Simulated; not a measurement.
# Lattice dynamics of TaC (Fm-3m), part 2 of 2

Wanted: phonon frequencies of TaC (Fm-3m) and what follows from them.

DFT PBEsol, scalar-relativistic, plane waves, PAW.

So far. Step 3 (Tight relaxation): The forces vanish by symmetry and the pressure is 0.000 GPa, within the tolerances set. The cell now holds 10.94 Å³/atom. The relaxed cell has a = 4.440 Å (conventional setting).

The database entry behind the starting cell differs from later determinations by our own check (0.1 to 0.3 % short, probably kX units), so it need not match the best structure at ambient conditions.

**4. Modes at Γ**

The zone centre comes first: it holds the modes that light can see, as far as symmetry allows. No field response is asked, since the mesh shows no gap.

input.yaml reads:

```yaml
crystal:
  lattice:
    - [0.0, 2.219802223, 2.219802223]
    - [2.219802223, 0.0, 2.219802223]
    - [2.219802223, 2.219802223, 0.0]
  atoms:
    - { symbol: Ta, position: [0.0, 0.0, 0.0] }
    - { symbol: C, position: [0.5, 0.5, 0.5] }
kpoints:
  mp_grid: { grid: [16, 16, 16] }
hamiltonian:
  xc: pbesol
scf:
  occupations: { method: methfessel_paxton, width: 0.15 }
output:
  eigenvalues: true
phonons:
  method: dfpt
```

The run is started by

```console
dft run input.yaml --threads 4 --pin off --max-ram 7168MiB --backend cpu --events-out ev --progress --plain --runs-dir out
```

Numbers of over 12 decimals in the logs are rounded to 6 here.

The log of the run:

```text
[...]
Crystal: 2 atoms, lattice volume = 21.876 Å³
Basis set: ecut = 420 eV, 411 PW (Γ), exchange–correlation on 48×48×48 points (8 copies of the dense FFT grid, shifted against one another)
Bands: 13, of which v1, the nominal top of the filled ones, is band 9 counted from 1 (8 counted from 0)
Symmetry: 48 space group operations
k-points: 349 of 4096 (irreducible under 8 space group operations, time reversal used)
[...]
SCF iter   1: F=—  HF=-10054.552823 eV  |F-HF|=—  |Δ(HF+E_count)|=         —  Δρ=8.65e-3  dr2=1.95e-2  ethr=1.77e-3  ⟨swp⟩=5.2  Hψ=53530  notcnv=0  defer=205
automatic band count: the SCF goes on with 17 bands, as 13 were too few: they end inside the smearing window of the response
[...]
SCF iter   2: F=—  HF=-10054.550303 eV  |F-HF|=—  |Δ(HF+E_count)|=   2.52e-3  S|Δr|=    0.00e0  Δρ=6.05e-3  dr2=1.00e-2  ethr=1.14e-4  ⟨swp⟩=1.0  Hψ=8725  notcnv=0  defer=205
[...]
SCF iter   7: F=-10054.547846 eV  HF=-10054.547846 eV  |F-HF|=1.82e-12  |Δ(HF+E_count)|=  8.00e-11  S|Δr|=    0.00e0  Δρ=9.53e-8  dr2=9.19e-13  ethr=1.00e-12  ⟨swp⟩=8.3  Hψ=30434  notcnv=0
SCF 1 converged in 7 iterations: F = -10054.547846 eV  dr2 = 9.19e-13
[...]
DFPT response loops at Γ: preconditioner auto → Kerker (q_TF=auto, 2.616 Å⁻¹) (partly filled bands, converged f_vac=0.000); β = 1.00, the filter's whole step (`scf.mixing.beta` (0.50) is not read by the response loops under this deck's `scf.mixing.preconditioner`; to damp them name `kerker` or `kerker_dos`, under which they read `scf.mixing.beta`, and type it under 1.00, their step now; both keys bind the ground state too); Broyden in place of MSR1
SCF converged after 7 iterations
[...]
Free energy (F): -10054.547846 eV
[...]
Internal energy: -10054.549077 eV  (E = F + TS)
E sigma→0 (E₀):  -10054.548154 eV
Entropy (-TS):   0.001231 eV (0.616 meV/atom)
Fermi energy:    20.046333 eV
[...]
--- Band table (eV; the first three rows and the last of 349) ---
  k-point 0: bands = [... 5 lower, 18.7152, 18.7152, 18.7152, 19.6341, 19.6341, 19.6341, 20.7485, 20.7485, ... 4 higher]
  k-point 1: bands = [... 5 lower, 18.1247, 18.4758, 18.4758, 19.2384, 19.2384, 19.9875, 21.6052, 21.6052, ... 4 higher]
  k-point 2: bands = [... 5 lower, 17.0939, 17.6090, 17.6090, 19.3973, 19.3973, 20.4034, 22.9686, 22.9686, ... 4 higher]
  k-point 348: bands = [... 5 lower, 14.7583, 15.0638, 15.0638, 21.7275, 21.7275, 24.2756, 25.1317, 26.6266, ... 4 higher]
--- Phonons (Γ-DFPT): 2 representative perturbations + reference, on 349 of 4096 k-points (Σ response iterations 6) ---
  k mesh reduced under 8 symmetry operations, with k and −k counted as one. Each operation leaves every solved perturbation unchanged. A smaller set is not used because it would not reduce the number of displacements times k-points to solve
  ASR residual: 4.653e-5 → 0.000e0 eV/Å²; symmetrization residual: 2.649e-7 eV/Å²
  ASR residual per site (eV/Å²): 4.65e-5 1.39e-5
  Γ frequencies (cm⁻¹): 0.00 0.00 0.00 565.36 565.36 565.36
  non-analytic LO–TO correction: not included (Born effective charges unavailable; polar crystals: no LO–TO splitting at Γ)
```

The job ended after 8.5 s (4 threads of Arm Neoverse V2, shared host; peak memory 0.58 GiB; 29 s of CPU time).

This step gave:

- sum-rule residual before enforcement: 4.65e-5 eV/Å²
- point group: m-3m
- highest optical mode at the zone centre (no LO-TO term): 565.4 cm⁻¹
- lowest optical zone-centre mode: 565.4 cm⁻¹

Patterns of degenerate modes are one choice out of their space. Modes at Γ, with each element's share of the kinetic energy:

| mode | frequency (cm⁻¹) | symmetry | Ta % | C % |
| --- | --- | --- | --- | --- |
| 1 | 0.0 | acoustic | 94 | 6 |
| 2 | 0.0 | acoustic | 94 | 6 |
| 3 | 0.0 | acoustic | 94 | 6 |
| 4 | 565.4 | T1u | 6 | 94 |
| 5 | 565.4 | T1u | 6 | 94 |
| 6 | 565.4 | T1u | 6 | 94 |

Displacements in mode 4 (565.4 cm⁻¹), the largest set to 1:
```
Ta1  0.00 -0.07  0.00
C2   0.00  1.00  0.00
```

Before it was imposed, the acoustic sum rule was missed by 4.7e-5 eV/Å². Small misses are needed for a sound result but don't prove that mesh and cutoff are converged. The lowest optical mode is real, 565 cm⁻¹.

**5. Response at finite wavevector**

Stability and thermal properties need the whole zone. Linear response on a 4×4×4 q mesh gives force constants as far as a supercell of that size would.

Changes to input.yaml since step 4:

```diff
@@ -18 +18,8 @@
   method: dfpt
+  qmesh: [4, 4, 4]
+  temperatures: { t_max: 1000, t_step: 50 }
+  qpath:
+    path:
+      - [[0.0, 0.0, 0.0], [0.5, 0.0, 0.5], [0.625, 0.25, 0.625]]
+      - [[0.375, 0.375, 0.75], [0.0, 0.0, 0.0], [0.5, 0.5, 0.5], [0.5, 0.25, 0.75], [0.5, 0.0, 0.5]]
+    npoints: 10
```

The log of the run:

```text
[...]
Crystal: 2 atoms, lattice volume = 21.876 Å³
Basis set: ecut = 420 eV, 411 PW (Γ), exchange–correlation on 48×48×48 points (8 copies of the dense FFT grid, shifted against one another)
Bands: 13, of which v1, the nominal top of the filled ones, is band 9 counted from 1 (8 counted from 0)
Symmetry: 48 space group operations
k-points: 145 of 4096
[...]
SCF iter   1: F=—  HF=-10054.552826 eV  |F-HF|=—  |Δ(HF+E_count)|=         —  Δρ=8.66e-3  dr2=1.95e-2  ethr=1.77e-3  ⟨swp⟩=5.2  Hψ=22197  notcnv=0  defer=86
[...]
SCF iter   7: F=-10054.547846 eV  HF=-10054.547846 eV  |F-HF|=0.00e0  |Δ(HF+E_count)|=  9.28e-11  S|Δr|=    0.00e0  Δρ=9.89e-8  dr2=9.52e-13  ethr=1.00e-12  ⟨swp⟩=8.2  Hψ=12670  notcnv=0
SCF 1 converged in 7 iterations: F = -10054.547846 eV  dr2 = 9.52e-13
[...]
phonons: the bands overlap, so this run is a metal and interpolates without the dipole-dipole term. If the crystal is really an insulator or semiconductor, its LO-TO splitting is missing
NSCF: frozen V_eff on 145 k-points
[...]
DFPT response loops at q = (0, 0, 0) (fractional): preconditioner auto → Kerker (q_TF=auto, 2.616 Å⁻¹) (partly filled bands, converged f_vac=0.000); β = 1.00, the filter's whole step (`scf.mixing.beta` (0.50) is not read by the response loops under this deck's `scf.mixing.preconditioner`; to damp them name `kerker` or `kerker_dos`, under which they read `scf.mixing.beta`, and type it under 1.00, their step now; both keys bind the ground state too); Broyden in place of MSR1
[...]
SCF converged after 7 iterations
[...]
Free energy (F): -10054.547846 eV
[...]
Internal energy: -10054.549077 eV  (E = F + TS)
E sigma→0 (E₀):  -10054.548154 eV
Entropy (-TS):   0.001231 eV (0.616 meV/atom)
Fermi energy:    20.046333 eV
[...]
--- Band table (eV; the first three rows and the last of 145) ---
  k-point 0: bands = [... 5 lower, 18.7152, 18.7152, 18.7152, 19.6341, 19.6341, 19.6341, 20.7485, 20.7485, ... 4 higher]
  k-point 1: bands = [... 5 lower, 18.1247, 18.4758, 18.4758, 19.2384, 19.2384, 19.9875, 21.6052, 21.6052, ... 4 higher]
  k-point 2: bands = [... 5 lower, 17.0939, 17.6090, 17.6090, 19.3973, 19.3973, 20.4034, 22.9686, 22.9686, ... 4 higher]
  k-point 144: bands = [... 5 lower, 14.7583, 15.0638, 15.0638, 21.7275, 21.7275, 24.2756, 25.1317, 26.6266, ... 4 higher]
--- Phonons (Γ-DFPT): 2 representative perturbations + reference (Σ response iterations 6) ---
  ASR residual: 3.948e-5 → 0.000e0 eV/Å²; symmetrization residual: 1.800e-7 eV/Å²
  ASR residual per site (eV/Å²): 3.95e-5 1.47e-5
  Γ frequencies (cm⁻¹): 0.00 0.00 0.00 565.36 565.36 565.36
--- Phonons (arbitrary-q DFPT): 8 irreducible q on the 4×4×4 mesh ---
  q = [0.0000, 0.0000, 0.0000] (star 1, of the zone-centre solve; hermiticity 2.72e-8, symmetrization 3.69e-13): -0.00 0.00 0.00 565.36 565.36 565.36
  q = [0.0000, 0.0000, 0.2500] (star 8, 2 solved perturbations on 2176 of 4096 k-point pairs; hermiticity 5.37e-8, symmetrization 1.29e-13): 108.74 108.74 168.28 602.55 602.55 650.55
[...]
q = [0.0000, 0.2500, 0.2500] (star 6, 4 solved perturbations in 3616 linear systems a pass and spin channel, the states on 1160 of 4096 k-point pairs; hermiticity 7.32e-9, symmetrization 9.55e-15): 117.78 117.78 154.40 578.83 578.83 668.87
[...]
sum rule: each row above includes the acoustic sum rule's correction from the zone centre's row sums; it moved no ω² by more than (0.58 cm⁻¹)²
  mesh force constants: q→R imaginary residual 3.55e-18; ASR residual 3.948e-5 → 0.000e0 eV/Å²; symmetrization residual 1.776e-14 eV/Å²
  interpolated dispersion: 62 rows × 6 modes
  density of states and harmonic sums: on the 24×24×24 q-mesh, interpolated from the force constants of a 4×4×4 supercell (no non-analytic term)
  largest difference from the sums on the solved wave vectors: F 1.00e-2 eV, S 1.41e-5 and C_V 4.02e-6 eV/K
  zero-point energy: 0.142533 eV/cell   skipped modes (ω ≤ 0): 3   left out of the sums: 3.62e-5 of the cell's modes: C_V's classical limit lies that fraction below 3 k_B per atom; for a crystal, a wire or a layer, F and S can be off by more, and a phonons.interpolated_qmesh denser along its periods is the remedy for the sampling
```

Wall time 3.6 min (4 threads); peak memory 3.1 GiB; 14 min of CPU time.

This step gave:

```yaml
sum_rule_residual_before_enforcement: 3.95e-5 eV/Å²
lowest_frequency_on_the_path: 0 cm⁻¹
highest_frequency_on_the_path_or_at_a_solved_wavevector: 697 cm⁻¹
mean_frequency: 383.2 cm⁻¹
debye_temperature_second_moment: 843 K
logarithmic_mean_frequency: 294.2 cm⁻¹
lowest_mode_on_the_q_mesh_acoustic_modes_at_gamma_apart: 98.57 cm⁻¹
zero_point_energy_per_atom: 71.27 meV
heat_capacity_at_300_k: 18.19 J/(mol atoms K)
vibrational_entropy_at_300_k: 20.42 J/(mol atoms K)
edges_of_the_widest_gap_between_branches_on_path_and_mesh: 177.3, 565.4 cm⁻¹
```

Frequencies (cm⁻¹) solved at each irreducible wavevector; negative means imaginary. Frequencies by wavevector, by row:

| q in reciprocal lattice units | star | mode 1 | mode 2 | mode 3 | mode 4 | mode 5 | mode 6 |
| --- | --- | --- | --- | --- | --- | --- | --- |
| 0 0 0 | 1 | 0 | 0 | 0 | 565.4 | 565.4 | 565.4 |
| 0 0 0.25 | 8 | 108.7 | 108.7 | 168.3 | 602.5 | 602.5 | 650.5 |
| 0 0 -0.5 | 4 | 98.6 | 98.6 | 152.2 | 637.6 | 637.6 | 697 |
| 0 0.25 0.25 | 6 | 117.8 | 117.8 | 154.4 | 578.8 | 578.8 | 668.9 |
| 0 0.25 -0.5 | 24 | 138.2 | 145.7 | 172.8 | 621.1 | 623.8 | 644.1 |
| 0 0.25 -0.25 | 12 | 105.9 | 148.2 | 150.3 | 582.4 | 633 | 676.4 |
| 0 -0.5 -0.5 | 3 | 153.5 | 153.5 | 177.3 | 601.3 | 601.3 | 637.2 |
| 0.25 -0.5 -0.25 | 6 | 139.9 | 167 | 167 | 605.9 | 605.9 | 640.9 |

Interpolated from a 4×4×4 q mesh. Phonon branches along the path, in cm⁻¹:

| point | branch 1 | branch 2 | branch 3 | branch 4 | branch 5 | branch 6 |
| --- | --- | --- | --- | --- | --- | --- |
| Γ | 0 | 0 | 0 | 565 | 565 | 565 |
| halfway | 118 | 118 | 154 | 579 | 579 | 669 |
| X | 154 | 154 | 177 | 601 | 601 | 637 |
| halfway | 152 | 162 | 175 | 609 | 611 | 627 |
| U | 141 | 168 | 168 | 604 | 624 | 636 |
| jump to K | 141 | 168 | 168 | 604 | 624 | 636 |
| halfway | 107 | 130 | 158 | 580 | 620 | 669 |
| Γ | 0 | 0 | 0 | 565 | 565 | 565 |
| halfway | 109 | 109 | 168 | 602 | 602 | 651 |
| L | 99 | 99 | 152 | 638 | 638 | 697 |
| halfway | 122 | 139 | 166 | 620 | 625 | 663 |
| W | 140 | 167 | 167 | 606 | 606 | 641 |
| halfway | 151 | 165 | 172 | 608 | 619 | 622 |
| X | 154 | 154 | 177 | 601 | 601 | 637 |

The phonon branches as a text plot (rows in cm⁻¹):

```
    682 |      **            ****            *********
    653 |    **  ****      **    *          *         ******
    624 |   *        ************ **       * ************   *****
    595 |  *    ******** ******* ****    ****            ********
    566 |*******                **********
    537 |
    508 |
    479 |
    450 |
    421 |
    392 |
    363 |
    334 |
    305 |
    276 |
    247 |
    218 |
    189 |           ****                                       **
    160 |    *********************         **********************
    131 |   *  **        ***   ** **      *         ********
    102 |  * **             *********    * ***********
     73 |   *                       *     *
     44 | **                         *  **
     15 |**                           **
         Γ           X  U|K            Γ         L        W     X
```

The phonon density of states has structure finer than the step of the table below, so its rows give means over 25 cm⁻¹, whole bins alone (the curve runs from 5 to 695 cm⁻¹). Peaks (cm⁻¹: height): 165.0: 0.0758, 605.0: 0.0420.

Tetrahedra on a 24×24×24 mesh, mean over bins of 10 cm-1. Interpolated from a 4×4×4 q mesh. Phonon density of states against wavenumber; means over each step:

| wavenumber (cm⁻¹) | phonon density of states (1/cm⁻¹/cell) |
| --- | --- |
| 25 | 1.4e-4 |
| 50 | 6.7e-4 |
| 75 | 0.00198 |
| 100 | 0.0150 |
| 125 | 0.0318 |
| 150 | 0.0422 |
| 175 | 0.0282 |
| 200 | 0 |
| 225 | 0 |
| 250 | 0 |
| 275 | 0 |
| 300 | 0 |
| 325 | 0 |
| 350 | 0 |
| 375 | 0 |
| 400 | 0 |
| 425 | 0 |
| 450 | 0 |
| 475 | 0 |
| 500 | 0 |
| 525 | 0 |
| 550 | 1.7e-4 |
| 575 | 0.0103 |
| 600 | 0.0331 |
| 625 | 0.0391 |
| 650 | 0.0207 |
| 675 | 0.0153 |

Phonopy on the run's constants, 21x21x21 mesh, Gaussian sigma 5.3 cm-1. Interpolated from a 4×4×4 q mesh. Table of partial phonon density of states by wavenumber; read off at these points; values in 1/cm⁻¹/cell:

| wavenumber (cm⁻¹) | C | Ta |
| --- | --- | --- |
| 0.0 | 0 | 2.0e-5 |
| 25.0 | 1.0e-5 | 1.8e-4 |
| 50.0 | 4.0e-5 | 7.1e-4 |
| 75.0 | 9.3e-5 | 0.00173 |
| 100.0 | 2.1e-4 | 0.0122 |
| 125.0 | 3.0e-4 | 0.0308 |
| 150.0 | 3.9e-4 | 0.0369 |
| 166.3 | 5.6e-4 | 0.0619 |
| 175.0 | 2.2e-4 | 0.0244 |
| 200.0 | 0 | 0 |
| 225.0 | 0 | 0 |
| 250.0 | 0 | 0 |
| 275.0 | 0 | 0 |
| 300.0 | 0 | 0 |
| 325.0 | 0 | 0 |
| 350.0 | 0 | 0 |
| 375.0 | 0 | 0 |
| 400.0 | 0 | 0 |
| 425.0 | 0 | 0 |
| 450.0 | 0 | 0 |
| 475.0 | 0 | 0 |
| 500.0 | 0 | 0 |
| 525.0 | 0 | 0 |
| 550.0 | 7.2e-6 | 0 |
| 575.0 | 0.00937 | 4.5e-4 |
| 600.0 | 0.0331 | 6.0e-4 |
| 625.0 | 0.0421 | 2.5e-4 |
| 650.0 | 0.0165 | 5.7e-5 |
| 667.2 | 0.0227 | 3.0e-5 |
| 675.0 | 0.0172 | 2.3e-5 |
| 700.0 | 5.6e-4 | 0 |
| 725.0 | 0 | 0 |

Second derivatives of the energy by pair, one row for each kind of neighbour of each atom listed. Each entry sums the pair over the periodic images of the supercell that the q mesh stands for, and in a polar crystal it holds the long-range dipole part too. Force constants by pair, by row:

| atom | neighbour | distance (Å) | third of the trace (eV/Å²) | along the pair's line (eV/Å²) |
| --- | --- | --- | --- | --- |
| Ta1 | itself | 0 | 16.19 | – |
| Ta1 | C | 2.22 | -1.834 | -4.197 |
| Ta1 | Ta | 3.139 | -0.2287 | -1.405 |
| Ta1 | C | 3.845 | -0.1454 | -0.2804 |
| Ta1 | Ta | 4.44 | 0.846 | 1.966 |
| Ta1 | C | 4.964 | -0.0869 | -0.1854 |
| Ta1 | Ta | 5.437 | -0.0876 | -0.1872 |
| Ta1 | Ta | 6.279 | -0.2239 | -0.5648 |
| Ta1 | C | 6.659 | -0.0165 | -0.0682 |
| C2 | itself | 0 | 17.14 | – |
| C2 | Ta | 2.22 | -1.834 | -4.197 |
| C2 | C | 3.139 | -0.1195 | -0.474 |
| C2 | Ta | 3.845 | -0.1454 | -0.2804 |
| C2 | C | 4.44 | -0.2903 | -0.967 |
| C2 | Ta | 4.964 | -0.0869 | -0.1854 |
| C2 | C | 5.437 | -0.0278 | -0.0859 |
| C2 | C | 6.279 | 0.0507 | 0.013 |
| C2 | Ta | 6.659 | -0.0165 | -0.0682 |

Harmonic thermodynamic functions per atom, from the density of states. Interpolated from a 4×4×4 q mesh. Thermodynamic functions, by row:

| T (K) | F_vib (meV/atom) | S (J/mol-atom/K) | C_V (J/mol-atom/K) |
| --- | --- | --- | --- |
| 0 | 71.27 | 0 | 0 |
| 50 | 71.11 | 1.332 | 3.847 |
| 100 | 69.27 | 5.861 | 9.048 |
| 200 | 58.9 | 13.83 | 14.32 |
| 300 | 41.06 | 20.42 | 18.19 |
| 400 | 16.92 | 26 | 20.52 |
| 500 | -12.55 | 30.74 | 21.88 |
| 600 | -46.57 | 34.81 | 22.72 |
| 700 | -84.53 | 38.36 | 23.27 |
| 800 | -125.9 | 41.49 | 23.64 |
| 900 | -170.4 | 44.29 | 23.9 |
| 1000 | -217.7 | 46.82 | 24.09 |

Harmonic mean-square displacement, third of the trace. Interpolated from a 4×4×4 q mesh. Mean square displacements, by row:

| T (K) | Ta1 U_eq (Å²) | C2 U_eq (Å²) |
| --- | --- | --- |
| 0 | 6.80e-4 | 0.00235 |
| 100 | 9.50e-4 | 0.00244 |
| 300 | 0.0023 | 0.00301 |
| 600 | 0.0045 | 0.00459 |

Symmetry leaves 8 wavevectors to solve. The lowest mode among them, the acoustic zeros apart, lies at q = (0, 0, -0.5) and is real, 98.6 cm⁻¹.

**6. Summary of results**

| Property | Result |
| --- | --- |
| space group after relaxation (within 0.01 Å) | Fm-3m |
| volume per atom | 10.9 Å³ |
| electronic character | no gap on this mesh |
| highest optical mode at the zone centre (no LO-TO term) | 565 cm⁻¹ |
| lowest optical zone-centre mode | 565 cm⁻¹ |
| lowest mode on the q mesh (acoustic modes at Γ apart) | 98.6 cm⁻¹ |
| highest frequency on the path or at a solved wavevector | 697 cm⁻¹ |
| zero-point energy per atom | 71.3 meV |
| heat capacity at 300 K | 18.2 J/(mol atoms K) |
| vibrational entropy at 300 K | 20.4 J/(mol atoms K) |
| Debye temperature (second moment) | 843 K |
| imaginary modes on the 4×4×4 q mesh | none |

The structure is a minimum as far as tested: no mode is imaginary at the 8 irreducible wavevectors of the 4×4×4 mesh, and the softest away from the acoustic zeros lies at 99 cm⁻¹. The optical modes at Γ form one degenerate level at 565 cm⁻¹. The highest mode in this list at Γ, 565.4 cm⁻¹, is mostly motion of C (94 % of the kinetic energy). On the path and the mesh, the widest gap between branches runs from 177 to 565 cm⁻¹. With no gap, or one that is small against the smearing, the frequencies hang on the k mesh and the smearing, most of all near Kohn anomalies. The phonon runs are without spin polarisation, although the cell has an odd electron count. Spin-orbit coupling is left out, which can matter for the heavy elements here. These are harmonic frequencies at zero temperature: anharmonic shifts, linewidths and thermal expansion are left out.

[Logs are printed without paths, hosts, clocks, repeated set-up lines and the standing remarks that a program may print on its own settings, such as how far it seeks lower states.]

[Hosts, paths, dates, database ids (printed as entryN), source tags and the programs' standing remarks are cut or masked in the printed files.]
